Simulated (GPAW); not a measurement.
An input for GPAW 26.7.0 (MgS (F-43m)):

```python
import json
import numpy as np
from gpaw.mpi import world
from gpaw.response.g0w0 import G0W0

gw = G0W0('full.gpw',
    filename='gw',
    kpts=[0],
    bands=(6, 10),
    ecut=np.float64(208.423),
    integrate_gamma='WS',
    ppa=True,
    ecut_extrapolation=True)
gw.calculate()
res = {mode: {k: v for k, v in r.items() if k != 'sigma_eskwn'}
       for mode, r in gw.all_results.items()}

if world.rank == 0:
    with open('result.json', 'w') as f:
        json.dump(res, f, default=lambda x: x.tolist())
```

```sh
mpirun -n 8 gpaw python run.py
```

The stored states that it reads are on a 4×4×4 mesh. It takes space group F-43m (No. 216, cubic). The conventional cell has a = 5.551 Å, b = 5.551 Å, c = 5.551 Å, α = 90.00°, β = 90.00°, γ = 90.00°. Nearest to Mg lie 4 S at 2.40 Å. Nearest to S lie 4 Mg at 2.40 Å. Farther neighbours and most contacts between anions are not listed.

Q: How long will it take on 8 MPI ranks of AMD EPYC 9B14 (Zen 4), shared host, and how much memory?

It took 2 min; on shared hardware allow 60 s to 4 min. Peak host memory was 2.4 GiB.

The screening grows as filled bands × empty bands × pairs of k points, times the square of the screening basis for the matrix.

[Paths, hosts, dates, memory and timing lines, banners, echoed tables and standing remarks are left out of the program output.]

[Logs are printed without paths, hosts, clocks, repeated set-up lines and the standing remarks that a program may print on its own settings, such as how far it seeks lower states.]

[Runs of the session that timed out or met a known fault of the program may be left out.]

[Hosts, paths, dates, database ids (printed as entryN), source tags and the programs' standing remarks are cut or masked in the printed files.]
